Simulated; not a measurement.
# Charge state 0 of Ni_Al in AlP (F-43m), part 2 of 2

One charge state (0) of a substitutional impurity in AlP (F-43m), run in a cell of 64 host atoms with 1 Al taken out and 1 Ni put in.

Plane-wave PAW DFT, HSE06; relaxation and single points of a defect supercell.

So far: Starting point; Relaxation, HSE06.

In doubt: a hybrid run on one k-point (step 3), which bears on gaps, levels and energies.

## 3. Single point on the relaxed structure

Level of this step: plane-wave PAW DFT, HSE06; single point of a neutral defect supercell on the structure relaxed with HSE06.

This run also reports how far each state near the gap is spread, and the spin density at the nuclei.

q0_M1.point/input.yaml reads:

```yaml
crystal:
  checkpoint: "../q0_M1.relax_smeared.run"
  host: checkpoint
basis:
  ecutwfc: 420
  xc_grid: 2
hamiltonian:
  xc: hse06
kpoints:
  mp_grid: { grid: [1, 1, 1] }
magnetization:
  spin_polarized: true
  initial_magnetization: 1
  spin_locking: { lock_magnetization: hard }
scf:
  occupations: { method: fermi_dirac, width: 0.01 }
  max_iter: 80
output:
  forces: true
  eigenvalues: true
  charged_corrections:
    epsilon: 8.28
    static_epsilon: 10.4
    defect_position: [0.5, 0.5, 0.5]
  eigenstates: { localisation: true }
  populations: true
  efg: {}
  write_density: true
  write_potential: true
  volumetric_format: npy
checkpoint:
  read: "../q0_M1.relax_smeared.run"
  write: "../q0_M1.point.run"
  compress: false
  write_wavefunctions: false
  write_every: 100000
```

On the command line:

```bash
dft run input.yaml --threads 4 --pin off --max-ram 11304MiB --backend cpu --events-out ev --progress --plain --runs-dir out
```

Numbers of over 12 decimals in the logs are rounded to 6 here.

The log of the run:

```text
[...]
crystal.checkpoint: the structure is that of <dir>, a `relax` run, at its step 6: its result, under hse06 at a charge of 0 e; 64 atoms read, 1 with a starting moment; crystal.structure_sha256 for this input is
[...]
Crystal: 64 atoms, lattice volume = 1309.339 Å³
Basis set: ecut = 420 eV, 25677 PW (Γ), exchange–correlation on 150×150×150 points (8 copies of the dense FFT grid, shifted against one another)
Bands: 200, of which v1, the nominal top of the filled ones, is band 136 counted from 1 (135 counted from 0)
Symmetry: 1 space group operations
[...]
k-points: 1
[...]
Stability of the state it starts from, as read at its close in the collinear treatment: not read, because the functional holds exact exchange (a hybrid, or Hartree-Fock), whose exchange loop this test does not read (fock_operator); its run was given moments
[...]
Frozen-core exchange: fock
[...]
SCF iter   2: F=-46748.934565 eV  HF=-46748.934565 eV  |F-HF|=3.64e-11  |Δ(HF+E_count)|=  2.18e-11  Δρ=6.88e-8 (↑2.93e-8 ↓6.88e-8)  dr2=4.94e-11  dr2_m=2.15e-11  M=1.000 μB ∫|m|=2.738 μB  ethr=7.88e-12 (applied; sched 1.00e-12)  ⟨swp⟩=2.0  Hψ=671  notcnv=0
SCF 1 converged in 2 iterations: F = -46748.934565 eV  dr2 = 4.94e-11
[...]
hybrid outer 1: dexx = +4.195e-11 eV, tail = 1.89e-10 eV
[...]
SCF iter   1: F=—  HF=-46748.934565 eV  |F-HF|=—  |Δ(HF+E_count)|=         —  Δρ=1.06e-7 (↑3.09e-8 ↓1.06e-7)  dr2=1.50e-10  dr2_m=3.89e-11  M=1.000 μB ∫|m|=2.738 μB  β_m=0.30  ethr=1.26e-11 (applied; sched 1.00e-12)  ⟨swp⟩=15.5  Hψ=1071  notcnv=0
SCF iter   2: F=-46748.934565 eV  HF=-46748.934565 eV  |F-HF|=9.46e-11  |Δ(HF+E_count)|=  7.28e-12  Δρ=7.05e-8 (↑7.05e-8 ↓4.92e-8)  dr2=1.18e-10  dr2_m=1.58e-11  M=1.000 μB ∫|m|=2.738 μB  ethr=7.88e-12 (applied; sched 1.00e-12)  ⟨swp⟩=2.0  Hψ=671  notcnv=0
SCF 2 converged in 2 iterations: F = -46748.934565 eV  dr2 = 1.18e-10
[...]
hybrid outer 2: dexx = +2.046e-11 eV, tail = 3.30e-10 eV, first dr2_mag = 3.89e-11 eV (risen), Δε = 2.05e-5 eV (about 6.31e-5 eV left of the loop's levels), ΔF = 1.09e-5 eV/Å (tail 3.32e-4)
SCF iter   1: F=—  HF=-46748.934565 eV  |F-HF|=—  |Δ(HF+E_count)|=         —  Δρ=1.02e-7 (↑1.02e-7 ↓9.73e-8)  dr2=4.23e-10  dr2_m=1.72e-11  M=1.000 μB ∫|m|=2.738 μB  β_m=0.30  ethr=1.29e-11 (applied; sched 1.00e-12)  ⟨swp⟩=17.0  Hψ=1099  notcnv=0
[...]
SCF iter   3: F=-46748.934565 eV  HF=-46748.934565 eV  |F-HF|=5.09e-11  |Δ(HF+E_count)|=  2.18e-11  Δρ=6.67e-8 (↑1.96e-8 ↓6.67e-8)  dr2=3.68e-11  dr2_m=1.76e-11  M=1.000 μB ∫|m|=2.738 μB  ethr=8.02e-12 (applied; sched 1.00e-12)  ⟨swp⟩=4.0  Hψ=685  notcnv=0
SCF 3 converged in 3 iterations: F = -46748.934565 eV  dr2 = 3.68e-11
[...]
Magnetization: 1.0000 μB (136.0000 up, 135.0000 down)
Absolute magnetization: 2.7657 μB (∫|ρ↑−ρ↓|, with the PAW one-centre terms)
[...]
Per-site moments (μB) at R_I (Å): [(-0.000121114, 0.976630), (0.000368767, 0.975323), (0.000364152, 0.975203), [... 61 left out ...]
Free energy (F): -46748.934565 eV
[...]
Internal energy: -46748.934565 eV  (E = F + TS)
E sigma→0 (E₀):  -46748.934565 eV
Fermi energy:    5.079935 (↑ 5.073633, ↓ 5.639596) eV
[...]
--- Forces (eV/Å), atoms counted from 1 ---
  atom   1  Al    -0.00157912     0.00023669    -0.00003647
  atom   2  Al    -0.00081286     0.00049076    -0.00101575
  [... 5 atoms left out ...]
  atom   8  P     -0.00448709    -0.00201655    -0.00233408
  [... 18 atoms left out ...]
  atom  27  Al    -0.00040037    -0.00207265    -0.00065680
  [... 3 atoms left out ...]
  atom  31  P     -0.00384021    -0.00052085     0.00170751
  [... 10 atoms left out ...]
  atom  42  Al     0.00115716    -0.00187140    -0.00069774
  [... 1 atom left out ...]
  atom  44  Al    -0.00074796     0.00036034     0.00049966
  [... 1 atom left out ...]
  atom  46  P      0.00501057     0.00280348    -0.00270496
  [... 3 atoms left out ...]
  atom  50  Al    -0.00063108     0.00075474     0.00087502
  atom  51  Al     0.00048215    -0.00081320    -0.00074002
  [... 1 atom left out ...]
  atom  53  P      0.00211990    -0.00140785    -0.00046198
  [... 3 atoms left out ...]
  atom  57  Ni     0.00254211     0.00010986     0.00303510
  [... 7 atoms left out ...]
  max |Σ_I F_I| component: 2.27e-5 eV/Å
--- PAW observables at the nuclei: V_zz in 10²¹ V/m², potentials from the cell's mean, atoms counted from 1 ---
  [... 14 lines on atoms farther from the defect left out ...]
  atom   8  P  V_zz =    +5.905773   η = 0.0029   by run symmetry: allowed
            electrostatic potential = -1492.682181 V   contact ρ = 16000.384557 e/Å³   contact ρ_s (e/Å³): all electrons -0.593549, valence -0.501615
  [... 36 lines on atoms farther from the defect left out ...]
  atom  27  Al V_zz =    -0.383338   η = 0.5101   by run symmetry: allowed
[...]
atom  31  P  V_zz =    +0.912340   η = 0.2927   by run symmetry: allowed
[...]
atom  42  Al V_zz =    -0.376728   η = 0.5193   by run symmetry: allowed
[...]
atom  44  Al V_zz =    -0.381587   η = 0.5236   by run symmetry: allowed
[...]
atom  46  P  V_zz =    +1.006413   η = 0.2691   by run symmetry: allowed
[...]
atom  50  Al V_zz =    -0.380492   η = 0.5002   by run symmetry: allowed
[...]
atom  51  Al V_zz =    -0.385800   η = 0.5151   by run symmetry: allowed
[...]
atom  53  P  V_zz =    +0.953065   η = 0.2856   by run symmetry: allowed
[...]
atom  57  Ni V_zz =    -4.436865   η = 0.0370   by run symmetry: allowed
[...]
--- Band table (eV) ---
[...]
--- Löwdin populations: 64 sites ---
  site symbol       q [e]    m [muB]
     0     Al      2.5595     0.0007
     1     Al      2.5600     0.0027
  [... 5 atoms left out ...]
     7      P      5.3742    -0.4203
  [... 18 atoms left out ...]
    26     Al      2.5748     0.0028
  [... 3 atoms left out ...]
    30      P      5.4401     0.1382
  [... 10 atoms left out ...]
    41     Al      2.5748     0.0029
  [... 1 atom left out ...]
    43     Al      2.5748     0.0029
  [... 1 atom left out ...]
    45      P      5.4384     0.1358
  [... 3 atoms left out ...]
    49     Al      2.5748     0.0028
    50     Al      2.5748     0.0028
  [... 1 atom left out ...]
    52      P      5.4393     0.1371
  [... 3 atoms left out ...]
    56     Ni     17.1739     1.1082
  [... 7 atoms left out ...]
  spilling = 0.007785 (of n_electrons = 271.000000)
```

It took 3.7 min on 4 threads of Arm Neoverse V1, shared host; peak memory 2.8 GiB; 14 min of CPU time.

In the SCF lines HF is the Harris–Foulkes energy and dr2 the Hartree energy of the density residual, in eV; the loop may stop once dr2 is under the threshold and the program's other checks hold. Hψ counts applications of the Hamiltonian.

States next to the filling edge at the first k-point, on the run's own zero (eigenstates.tsv). The participation number counts the atoms that a state is spread over, of 64; bands count from 0.

| spin | band | energy (eV) | occupation | participation | largest share on | share |
| --- | --- | --- | --- | --- | --- | --- |
| down | 129 | 3.874 | 1.00 | 29.2 | P31 | 0.08 |
| down | 130 | 3.875 | 1.00 | 29.3 | P46 | 0.08 |
| down | 131 | 4.147 | 1.00 | 19.5 | P8 | 0.15 |
| down | 132 | 4.475 | 1.00 | 46.5 | P63 | 0.04 |
| down | 133 | 4.476 | 1.00 | 46.5 | P62 | 0.04 |
| down | 134 | 4.764 | 1.00 | 27.4 | P8 | 0.11 |
| down | 135 | 6.521 | 0.00 | 4.6 | Ni57 | 0.45 |
| down | 136 | 6.522 | 0.00 | 4.6 | Ni57 | 0.45 |
| down | 137 | 6.913 | 0.00 | 58.2 | Al1 | 0.02 |
| down | 138 | 7.032 | 0.00 | 32.3 | Ni57 | 0.13 |
| down | 139 | 7.034 | 0.00 | 31.8 | Ni57 | 0.14 |
| up | 130 | 3.850 | 1.00 | 24.8 | P46 | 0.10 |
| up | 131 | 4.159 | 1.00 | 21.9 | P31 | 0.14 |
| up | 132 | 4.160 | 1.00 | 21.9 | P53 | 0.14 |
| up | 133 | 4.371 | 1.00 | 39.6 | P8 | 0.06 |
| up | 134 | 4.748 | 1.00 | 28.4 | P46 | 0.11 |
| up | 135 | 4.748 | 1.00 | 28.3 | P31 | 0.11 |
| up | 136 | 5.392 | 0.00 | 8.8 | P8 | 0.26 |
| up | 137 | 6.908 | 0.00 | 58.3 | Al1 | 0.02 |
| up | 138 | 6.917 | 0.00 | 58.8 | Al1 | 0.02 |
| up | 139 | 6.917 | 0.00 | 58.8 | Al1 | 0.02 |
| up | 140 | 7.884 | 0.00 | 61.1 | Al11 | 0.02 |

Under HSE06 at the zone centre alone, the highest filled state is spin down, spread over 27 of 64 atoms, and the lowest empty one, 0.63 eV above it, is spin up, spread over 9 of 64 atoms.

Löwdin populations of the atoms near the centre, and their excess over far atoms of the same element, which can also hold differences between inequivalent host sites (the log counts sites from 0):

| atom | distance from the centre (Å) | electrons | excess |
| --- | --- | --- | --- |
| Ni57 | 0.03 | 17.174 | - |
| P46 | 2.29 | 5.438 | 0.066 |
| P53 | 2.29 | 5.439 | 0.067 |
| P31 | 2.30 | 5.440 | 0.068 |
| P8 | 2.40 | 5.374 | 0.002 |
| Al44 | 3.84 | 2.575 | 0.014 |
| Al51 | 3.84 | 2.575 | 0.014 |
| Al42 | 3.84 | 2.575 | 0.014 |

The largest moments in the atoms' spheres: Ni57 1.10, P8 -0.18, P31 0.04, P53 0.04, P46 0.04, P6 -0.02 μB.

Spin density in the ac plane at fractional y = 0.500, through the centre, with atoms of Al and Ni within 0.45 Å of it.

Ten even steps from '0' (0.0 e/Å³) to '9' (2.5 e/Å³), each cell a mean:
```
0000000000000000000000000000000
0000000000000000000000000000000
0000000000000000000000000000000
0000000000000000000000000000000
0000000000000000000000000000000
0000000000000000000000000000000
0000000000000000000000000000000
0000000000000000000000000000000
0000000000000000000000000000000
0000000000000000000000000000000
0000000000000000000000000000000
0000000000000029600000000000000
0000000000000025400000000000000
0000000000000000000000000000000
0000000000000000000000000000000
0000000000000000000000000000000
0000000000000000000000000000000
0000000000000000000000000000000
0000000000000000000000000000000
0000000000000000000000000000000
0000000000000000000000000000000
0000000000000000000000000000000
0000000000000000000000000000000
0000000000000000000000000000000
```
Columns run along a (10.9 Å), rows up along c (10.9 Å). Atoms in or near the plane, at fractional coordinates: Al at (0.00, 0.00), Al at (0.25, 0.25), Al at (0.00, 0.50), Al at (0.25, 0.75), Al at (0.50, 0.00), Al at (0.75, 0.25), Ni at (0.50, 0.50), Al at (0.75, 0.75).

Electrostatic potential energy in the ac plane at fractional y = 0.500, through the centre, with atoms of Al and Ni within 0.45 Å of it. With pseudopotentials it is smooth inside the atoms' cores, unlike the true potential.

Values in eV, 13 rows by 16 columns, each cell a mean:
```
 -8  -1   8   9   9   9   4  -8  -8  -1   8   9   9   9   3  -8
  5   7   7   6   6   7   7   6   5   7   7   6   6   7   7   6
  9   9   4  -7  -8  -1   8   9   9   9   3  -8  -8   0   8   9
 10   9   3  -9  -7  -3   8  10  10   9   2  -8  -7  -2   8   9
  7   8   7   3   1   6   8   9   9   8   6   3   2   6   7   8
 -6   2   8   9   9   9   6  -4  -6   4   8   9   9   8   5  -5
 -5  -4   8  10  10   9   3 -13 -13  -2   9  10  10   9   1  -8
 -3   4   8   8   9   8   6  -1  -2   5   8   9   8   8   6  -1
  9   8   6  -1  -3   4   8   9   9   8   6  -2  -3   4   8   8
 10   9   1  -8  -5  -4   8  10  10   9   1  -8  -5  -4   8  10
  9   8   5  -5  -6   2   8   9   9   8   5  -5  -6   2   8   9
  2   6   7   7   7   8   7   3   2   6   7   8   8   8   7   3
 -7  -3   8   9  10   9   2  -9  -7  -3   8   9  10   9   2  -8
```
Columns run along a (10.9 Å; values clipped at the 3rd and 97th percentile), rows up along c (10.9 Å). Atoms in or near the plane, at fractional coordinates: Al at (0.00, 0.00), Al at (0.25, 0.25), Al at (0.00, 0.50), Al at (0.25, 0.75), Al at (0.50, 0.00), Al at (0.75, 0.25), Ni at (0.50, 0.50), Al at (0.75, 0.75).

Valence density in the ac plane at fractional y = 0.500, through the centre, with atoms of Al and Ni within 0.45 Å of it. It is the smooth field of the valence electrons, not physical close to the nuclei.

Ten steps, logarithmic in the rise over the least value, from '0' (0 e/Å³) to '9' (34 e/Å³), each cell a mean:
```
0000000000000000000000000000000
0000000000000100000000000000000
0000000000000000000000000000000
0000000000000000000000000000000
0000000000000000000000000000000
0000000000000000000000000000000
0000000000000000000000000000000
0000010000100000000001000000000
0000000000000000000000000000000
0000000000000111111000000000000
0000000000000146521000000000000
0000000000001379951000000000000
0000000000000269841000000000000
0000000000000123311000000000010
0000000000000000000000000000000
0000000000000000000000000000000
0000000000000000000000000000000
0000000000000000000000000000000
0000000000000000000000000000000
0000010000000000000001000000000
0000000000000000000000000000000
0000000000000000000000000000000
0000000000000000000000000000000
0000000000000000000000000000000
```
Columns run along a (10.9 Å), rows up along c (10.9 Å). Atoms in or near the plane, at fractional coordinates: Al at (0.00, 0.00), Al at (0.25, 0.25), Al at (0.00, 0.50), Al at (0.25, 0.75), Al at (0.50, 0.00), Al at (0.75, 0.25), Ni at (0.50, 0.50), Al at (0.75, 0.75).

From the caveats of place-levels on the HSE06 run of this state at the zone centre alone, each cut to its opening words:

- charge 0 (1 μB): its energy less the host's errs by more the larger the cell: their exchange is not summed between the same points
- charge 0 (1 μB): its only k-point is the zone centre, where a defect's energies can be off by tenths of an eV or more
- charge 0 (1 μB): flagged: stability check not made

## 4. Results

```json
{"charge": "0", "total moment": "1.00 μB, locked in the input", "energy over the lowest state of this charge, uncorrected": "0.27 eV", "energy gained in the first finished relaxation of this state as set up": "1.02 eV, from the randomly displaced start", "largest displacement from the ideal sites": "0.08 Å", "neighbours of Ni57": "P 2.30, P 2.30, P 2.30, P 2.37, Al 3.84, Al 3.84, Al 3.84, Al 3.84, Al 3.84, Al 3.84, Al 3.84, Al 3.84, Al 3.84, Al 3.87 Å", "move of Ni57 off its site": "0.04 Å", "highest filled state at the first k-point": "spin down, spread over 27 of 64 atoms", "lowest empty state at the first k-point": "0.63 eV above it, spin up, spread over 9 of 64 atoms", "largest moment in an atom's sphere": "1.10 μB on Ni57"}
```

**Reading.** At charge 0 the cell relaxes by 1.02 eV from its start (a figure that depends in part on that start) in its first finished relaxation; after the last one (HSE06) atoms stand up to 0.08 Å from the ideal sites; at the first k-point the highest filled state is spread over 27 of 64 atoms and the lowest empty one lies 0.63 eV above it. place-levels (HSE06) holds charge 0 at 3 μB (lowest) and 1 μB (0.27 eV over the lowest). Another run of this charge, with another spin or start, lies 0.27 eV lower under HSE06 at the zone centre alone, so this is not the ground state. The energy fell by 1.023 eV from the randomly displaced start; against the sites as typed, P46 ends farthest off, by 0.08 Å, once the mean shift is taken out. What this leaves open: sampling at the zone centre alone can move energies of charged and open-shell states by tenths of an eV or more in cells of this size.

[Logs are printed without paths, hosts, clocks, repeated set-up lines and the standing remarks that a program may print on its own settings, such as how far it seeks lower states.]

[Hosts, paths, dates, database ids (printed as entryN), source tags and the programs' standing remarks are cut or masked in the printed files.]

[A defect's name tells the site on which it was built; relaxed atoms can leave that site.]

[For some hosts the program warned that the k-mesh of the response run may be too coarse for force constants and the static dielectric constant; such warnings are not shown here.]
